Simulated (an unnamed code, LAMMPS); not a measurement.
**amorphous 73GeO2-18Ga2O3-9Al2O3 (mol %) (611 atoms): close-ups with forces and charges**

Density of this cell: 4.19 g/cm³. The cell holds 611 atoms: 127 Ge, 62 Ga, 30 Al and 392 O. Its edges and angles: a = 20.141 Å, b = 20.141 Å, c = 20.141 Å, α = 90.0°, β = 90.0°, γ = 90.0°. 611 atoms (127 Ge, 62 Fe, 30 Al, 392 O) placed at random at 3.77 g/cm³, melted at 5000 K for 10 ps at fixed volume with the Morse and Coulomb pair potential with partial charges (Pedone, Malavasi, Menziani, Cormack and Segre, J. Phys. Chem. B 110, 11780 (2006)). Quenched from 5000 K to 300 K at 500 K/ps and fixed volume, held 10 ps at zero pressure, then minimised at fixed cell. Then Fe was replaced by Ga and the cell scaled by 1.007 (the potential has no terms for the new elements, so the cell is a start for a DFT relaxation).

Computed with the unnamed code: Kohn-Sham DFT, PBE, PAW (set soft_2), plane waves; cutoff 420 eV, Γ point, fixed occupations. Geometry: the geometry as built.

The whole cell was solved; only parts of it are printed.

Local excerpt of 35 atoms (numbers count through the whole input) about O227, picked at random; x, y, z are measured from there.

| atom | x | y | z | distance (Å) | bonds | Löwdin charge (e) | Fx | Fy | Fz (eV/Å) |
| --- | --- | --- | --- | --- | --- | --- | --- | --- | --- |
| O227 | 0.00 | 0.00 | 0.00 | 0.00 | 2 | -0.76 | -0.30 | 0.42 | -0.20 |
| Ge24 | 0.66 | -1.52 | -0.49 | 1.73 | 4 | 1.64 | 0.28 | 0.32 | -0.47 |
| Ge4 | -0.72 | 1.35 | 0.89 | 1.77 | 5 | 1.60 | 0.73 | -0.29 | -0.68 |
| O247 | 0.42 | 0.79 | 2.45 | 2.61 | 3 | -0.70 | 0.85 | 1.15 | -0.70 |
| O263 | -0.54 | -2.07 | -1.61 | 2.67 | 2 | -0.76 | -0.24 | -1.52 | -0.34 |
| O283 | 0.54 | 2.62 | 0.66 | 2.76 | 2 | -0.71 | -0.29 | 0.88 | 1.52 |
| O368 | 0.89 | -2.69 | 0.79 | 2.94 | 2 | -0.75 | -0.51 | 0.02 | 1.75 |
| O537 | -1.81 | 2.28 | -0.39 | 2.94 | 2 | -0.76 | 1.04 | -1.22 | 0.17 |
| O596 | 2.26 | -1.55 | -1.15 | 2.97 | 2 | -0.81 | 0.42 | 0.24 | -0.46 |
| O281 | -2.22 | 0.93 | 1.75 | 2.98 | 3 | -0.72 | -1.19 | 0.21 | -0.22 |
| O566 | 0.89 | 1.98 | -2.05 | 2.98 | 2 | -0.75 | 0.06 | -0.19 | -0.53 |
| Ge101 | 1.64 | 2.66 | -0.68 | 3.20 | 4 | 1.64 | 0.03 | -0.27 | -0.62 |
| O348 | -1.14 | 0.08 | -3.09 | 3.29 | 2 | -0.77 | -0.70 | -0.10 | -0.54 |
| O558 | 2.86 | 1.65 | 0.11 | 3.30 | 3 | -0.76 | 0.01 | -0.55 | 1.35 |
| Ge37 | -1.87 | -1.35 | -2.49 | 3.39 | 4 | 1.67 | 0.71 | 0.13 | 0.85 |
| O397 | -3.09 | -0.72 | -1.42 | 3.47 | 2 | -0.75 | 0.89 | 0.40 | 0.31 |
| Ga146 | 2.26 | 1.55 | 2.17 | 3.50 | 4 | 1.05 | -0.08 | -0.55 | 0.28 |
| Ge20 | -0.08 | 1.41 | -3.37 | 3.65 | 4 | 1.68 | -0.25 | -0.17 | 0.41 |
| O503 | -1.18 | -0.97 | 3.64 | 3.95 | 2 | -0.78 | -0.39 | -0.95 | -0.10 |
| Ge120 | 0.42 | -0.35 | 3.92 | 3.96 | 4 | 1.60 | -0.36 | 0.34 | 0.47 |
| O589 | 1.57 | -1.57 | 3.42 | 4.08 | 3 | -0.68 | -0.09 | -2.60 | -0.59 |
| Al201 | -2.43 | 0.15 | 3.32 | 4.12 | 4 | 1.38 | 0.36 | 0.88 | 1.03 |
| O254 | 3.37 | 0.07 | 2.54 | 4.21 | 2 | -0.74 | -0.14 | 1.64 | -0.56 |
| Al212 | 4.22 | 1.03 | -0.77 | 4.41 | 4 | 1.41 | -0.07 | 0.73 | -0.68 |
| Ga177 | -3.91 | 1.95 | 1.36 | 4.57 | 5 | 1.04 | 0.24 | 1.62 | -0.33 |
| Ge13 | 1.35 | -4.35 | 0.63 | 4.60 | 4 | 1.63 | 0.70 | 0.40 | -1.84 |
| Al215 | 3.94 | -1.93 | -1.37 | 4.60 | 4 | 1.39 | -1.38 | -0.12 | -0.08 |
| Ge77 | -2.91 | 3.45 | -0.97 | 4.62 | 4 | 1.60 | 1.24 | -0.41 | 0.64 |
| O553 | 0.94 | 0.77 | -4.56 | 4.72 | 2 | -0.78 | -0.73 | -0.46 | -0.05 |
| Ge6 | -4.66 | -0.54 | -0.83 | 4.76 | 4 | 1.63 | -1.09 | -0.35 | -0.74 |
| O307 | 4.70 | -0.58 | -0.54 | 4.76 | 3 | -0.82 | 1.05 | -1.48 | 0.62 |
| O367 | -1.14 | 2.66 | -3.86 | 4.83 | 2 | -0.76 | 1.06 | 0.66 | -0.05 |
| O468 | -4.80 | 0.12 | 0.76 | 4.86 | 3 | -0.70 | 0.30 | 1.18 | 2.18 |
| O452 | 2.45 | 4.13 | -0.96 | 4.90 | 2 | -0.75 | -1.57 | 0.36 | 0.06 |
| Ge108 | 3.43 | -1.58 | 3.15 | 4.91 | 5 | 1.56 | 0.57 | 0.82 | 0.28 |

The column of bonds counts only the pairs O-Ge within 2.17 Å, O-Ga within 2.50 Å, O-Al within 2.48 Å; other neighbours, such as metal atoms beside each other in a compound, aren't counted, and periodic images can show an atom twice.

Local excerpt of 22 atoms (numbers count through the whole input) about O416, picked at random; x, y, z are measured from there.

```csv
atom,x,y,z,distance (Å),bonds,Löwdin charge (e),Fx,Fy,Fz (eV/Å)
O416,0.00,0.00,0.00,0.00,2,-0.73,0.00,0.53,-1.28
Ge30,0.11,-0.52,1.65,1.74,4,1.64,-0.47,0.22,-0.31
Ga186,-0.88,0.10,-1.65,1.87,4,1.09,-0.34,-0.67,0.67
O446,-0.39,-2.17,1.49,2.66,2,-0.74,-0.19,-0.76,0.92
O278,-1.05,0.35,2.59,2.82,2,-0.76,-0.22,0.77,0.12
O524,1.27,2.13,1.39,2.84,3,-0.77,0.58,-1.10,1.08
O564,0.43,-1.00,-2.63,2.84,3,-0.67,-0.98,1.19,-0.87
O485,2.18,-1.98,-0.45,2.98,2,-0.73,-1.46,-0.96,0.58
Al203,2.51,1.70,0.21,3.04,4,1.37,-0.73,0.53,-0.33
O428,-1.43,2.68,0.09,3.04,2,-0.75,-1.72,-1.51,0.67
O429,-0.66,1.91,-2.29,3.05,3,-0.75,-0.66,-2.14,-0.46
O459,1.55,-0.48,2.62,3.08,2,-0.74,0.58,-1.00,-0.51
O290,1.87,2.28,-1.28,3.21,3,-0.82,0.56,0.38,-0.22
Ge56,-0.18,3.11,1.21,3.35,4,1.62,0.23,0.85,-0.95
O305,-2.61,-0.36,-2.13,3.39,2,-0.72,0.95,1.16,0.74
Ge23,1.58,-2.19,-2.05,3.39,4,1.62,1.20,0.24,0.30
O285,3.34,0.31,0.52,3.40,2,-0.81,0.51,-0.36,0.67
Al200,0.97,2.21,-2.74,3.65,4,1.39,-0.03,0.71,0.71
Ge34,-0.64,-3.67,0.74,3.80,4,1.66,-0.32,0.52,-1.35
Ge79,3.54,-1.39,0.44,3.82,4,1.64,0.48,0.44,-0.84
Ge42,-1.80,3.11,-1.55,3.92,4,1.62,0.88,1.35,0.76
O321,0.28,-4.07,-0.68,4.13,2,-0.75,0.71,1.15,-1.37
```

The column of bonds counts only the pairs O-Ge within 2.17 Å, O-Ga within 2.50 Å, O-Al within 2.48 Å; other neighbours, such as metal atoms beside each other in a compound, aren't counted, and periodic images can show an atom twice.

A closer look about Ga153, picked at random: 34 atoms, nearest first, numbered in the order of the input, with positions taken from that point.

```csv
atom,x,y,z,distance (Å),bonds,Löwdin charge (e),Fx,Fy,Fz (eV/Å)
Ga153,0.00,0.00,0.00,0.00,6,0.99,-0.06,0.26,0.05
O373,-0.97,1.29,0.97,1.88,2,-0.72,-0.59,-1.47,-1.57
O535,-0.26,0.72,-1.83,1.98,3,-0.74,1.50,-0.52,1.39
O256,0.97,-1.61,-0.73,2.02,3,-0.69,-1.01,0.98,0.94
O404,1.49,-0.43,1.37,2.07,3,-0.65,-0.23,0.56,0.35
O365,-1.71,-1.36,-0.04,2.19,3,-0.71,0.91,1.13,0.03
O518,1.69,1.54,-0.38,2.32,4,-0.68,0.24,-0.37,0.08
Al211,1.55,1.04,-2.29,2.95,6,1.29,-0.27,0.15,0.16
Ge104,2.32,-1.80,0.60,3.00,5,1.56,-0.21,0.97,-1.18
Ge66,-1.46,-2.17,1.49,3.01,4,1.62,0.72,-0.83,0.29
O470,-1.05,-1.14,2.75,3.16,2,-0.73,0.28,1.34,1.43
Ge44,-0.52,2.25,2.27,3.24,4,1.60,-0.31,0.40,-0.52
Ga172,3.04,0.85,0.85,3.27,5,1.01,-0.56,-0.44,-0.16
Ge81,-1.80,1.25,-2.56,3.37,4,1.64,1.26,-1.09,-0.48
O418,-0.09,-3.15,1.25,3.39,2,-0.82,0.85,0.35,0.12
Ge9,0.83,-2.36,-2.35,3.43,5,1.55,-0.45,-0.28,-0.56
O494,-2.95,0.32,-1.72,3.43,2,-0.74,-1.75,1.24,0.80
O376,1.05,2.83,1.71,3.47,3,-0.68,1.67,0.79,0.70
O273,3.39,-0.76,-0.44,3.50,3,-0.68,0.88,0.62,-0.66
Ge61,-2.99,-1.37,-1.30,3.54,4,1.63,1.08,-0.15,-0.62
Ge43,1.20,3.38,-0.13,3.59,5,1.57,-0.05,0.19,0.58
O599,1.89,-0.80,-2.96,3.60,4,-0.65,0.93,0.94,0.21
O473,1.24,3.33,-1.93,4.04,4,-0.79,-1.01,-0.58,-0.57
O238,-0.27,-1.93,-3.69,4.17,3,-0.72,-0.70,-0.31,-0.24
O484,-0.54,1.49,3.86,4.17,4,-0.66,-0.43,-1.68,1.01
O259,-0.13,-3.78,-1.95,4.25,3,-0.72,-1.99,-1.82,0.03
O556,2.47,-3.55,0.52,4.36,4,-0.74,-0.16,-1.87,-0.09
O602,3.35,1.26,-2.50,4.36,4,-0.78,-0.07,-0.90,-0.60
Ga141,-0.15,-0.64,4.33,4.38,5,1.02,-0.52,-0.47,-0.47
O595,-1.47,2.85,-3.02,4.41,2,-0.79,-1.10,1.40,0.59
O438,-1.72,0.40,-4.04,4.41,2,-0.78,-0.58,0.38,-0.98
O493,1.19,1.75,-3.92,4.46,4,-0.77,0.15,0.42,-0.60
O547,-0.21,4.46,0.05,4.46,2,-0.75,-0.43,0.17,-0.40
O552,3.28,1.48,2.68,4.48,3,-0.67,0.16,0.96,-1.35
```

The column of bonds counts only the pairs O-Ge within 2.17 Å, O-Ga within 2.50 Å, O-Al within 2.48 Å; other neighbours, such as metal atoms beside each other in a compound, aren't counted, and periodic images can show an atom twice.

Local excerpt of 27 atoms (numbers count through the whole input) about O314, which bears the longest force; x, y, z are measured from there.

```csv
atom,x,y,z,distance (Å),bonds,Löwdin charge (e),Fx,Fy,Fz (eV/Å)
O314,0.00,0.00,0.00,0.00,3,-0.67,-2.84,0.37,-2.08
Ge96,1.21,-0.11,1.23,1.73,4,1.58,1.11,-1.00,-0.15
Ga145,-0.58,-1.04,-1.60,1.99,6,1.03,0.04,-1.33,0.03
Ga129,-1.38,1.53,0.10,2.06,6,1.02,0.63,0.91,-0.34
O312,2.14,1.28,1.01,2.69,2,-0.71,1.76,1.90,-0.02
O435,-2.52,0.29,-1.00,2.73,3,-0.68,1.77,-0.13,1.17
O420,0.39,-0.14,2.81,2.85,3,-0.69,-2.18,0.26,0.96
O441,2.19,-1.49,1.09,2.87,2,-0.74,0.77,-1.86,-0.03
O462,1.15,-2.31,-1.25,2.87,3,-0.68,-2.15,-0.79,0.47
O396,-2.22,0.64,1.79,2.92,4,-0.63,-0.06,0.32,0.24
O465,-0.42,2.81,-1.01,3.01,2,-0.75,-1.84,-0.58,-0.04
O583,-1.69,-2.48,-0.63,3.06,3,-0.66,2.32,-0.25,-0.64
O329,2.74,-0.10,-1.44,3.10,3,-0.70,-0.15,2.15,-0.46
O455,-0.27,2.48,1.85,3.11,3,-0.70,-1.31,-1.91,-0.03
O296,0.11,0.63,-3.08,3.15,3,-0.66,0.99,-0.48,0.98
Ga137,-1.13,1.38,3.18,3.65,6,0.99,0.29,0.46,0.44
Ga177,1.63,-3.25,0.41,3.66,5,1.04,0.24,1.62,-0.33
Ge77,2.62,-1.74,-1.93,3.69,4,1.60,1.24,-0.41,0.64
Ga155,3.38,1.63,-0.39,3.77,5,1.04,-0.05,-0.55,0.34
O513,2.23,2.40,-1.94,3.81,3,-0.68,1.95,-1.45,-0.01
Ga173,2.05,0.84,-3.13,3.83,6,1.03,0.51,0.18,0.94
O413,0.40,-3.34,1.86,3.84,3,-0.69,0.44,-1.92,-1.98
O364,-0.79,-2.03,-3.21,3.88,2,-0.72,0.55,1.88,0.71
Ge35,1.06,3.56,-1.41,3.97,4,1.61,-0.98,-1.13,0.82
O574,-1.75,-1.98,3.01,4.01,2,-0.70,-1.29,0.65,-0.12
Ge72,-3.34,-2.21,-0.23,4.01,4,1.59,-0.56,-0.32,0.05
O432,-2.67,2.99,0.69,4.07,3,-0.65,0.30,-0.52,-0.40
```

The column of bonds counts only the pairs O-Ge within 2.17 Å, O-Ga within 2.50 Å, O-Al within 2.48 Å; other neighbours, such as metal atoms beside each other in a compound, aren't counted, and periodic images can show an atom twice.

Neighbours are counted within 2.17 Å (O-Ge), 2.50 Å (O-Ga), 2.48 Å (O-Al).

Length of the force by element and coordination:

```csv
element,coordination,atoms,mean length of the force (eV/Å),spread,least,most
Al,all,30,0.861,0.334,0.236,1.40
Al,4,17,0.889,0.340,0.236,1.40
Al,5,12,0.863,0.304,0.467,1.40
Al,6,1,0.342,0,0.342,0.342
Ga,all,62,0.911,0.398,0.253,1.72
Ga,4,7,0.909,0.165,0.621,1.08
Ga,5,28,0.936,0.460,0.253,1.72
Ga,6,25,0.881,0.379,0.269,1.68
Ga,7,2,0.938,0.185,0.753,1.12
Ge,all,127,1.24,0.496,0.257,2.67
Ge,4,103,1.26,0.5,0.257,2.67
Ge,5,24,1.15,0.471,0.331,2.05
O,all,392,1.49,0.578,0.107,3.54
O,2,202,1.42,0.578,0.107,2.66
O,3,166,1.61,0.556,0.193,3.54
O,4,24,1.25,0.549,0.195,2.00
```

Löwdin charges by element and coordination (they lack the spilled electrons, 0.039 e an atom on average):

```csv
element,coordination,atoms,mean charge (e),spread,least,most
Al,all,30,1.36,0.0346,1.28,1.41
Al,4,17,1.38,0.0195,1.34,1.41
Al,5,12,1.33,0.0248,1.28,1.37
Al,6,1,1.29,0,1.29,1.29
Ga,all,62,1.04,0.0322,0.981,1.11
Ga,4,7,1.09,0.0172,1.05,1.11
Ga,5,28,1.05,0.0213,1.01,1.09
Ga,6,25,1.01,0.0178,0.981,1.05
Ga,7,2,1.01,7.0e-4,1.01,1.01
Ge,all,127,1.62,0.0315,1.53,1.68
Ge,4,103,1.63,0.0242,1.53,1.68
Ge,5,24,1.57,0.016,1.55,1.6
O,all,392,-0.731,0.0431,-0.838,-0.626
O,2,202,-0.752,0.0293,-0.838,-0.691
O,3,166,-0.711,0.0423,-0.824,-0.626
O,4,24,-0.686,0.0469,-0.786,-0.626
```

The quench rate of 500 K/ps is many orders above laboratory rates, so the cell is likely richer in defects and strain than a real sample. The network of bonds at the start is that of the classical potential that made the cell, and needn't be the one that DFT or experiment would give. Only the Γ point is sampled, in a cell whose shortest periodic width is 20 Å. The Löwdin charges lack the electrons that the projection spills, 0.039 e an atom on average.

Run time: 24 s on 1 × NVIDIA GB200 (shared by up to 2 runs) with 32 threads of Arm Neoverse V2, shared host (unnamed code, SCF and DOS, PBE, Al30Ga62Ge127O392, 611 atoms, k-mesh 1×1×1, cutoff 420 eV).

[Logs are printed without paths, hosts, clocks, repeated set-up lines and the standing remarks that a program may print on its own settings, such as how far it seeks lower states.]

[Hosts, paths, dates, database ids (printed as entryN), source tags and the programs' standing remarks are cut or masked in the printed files.]
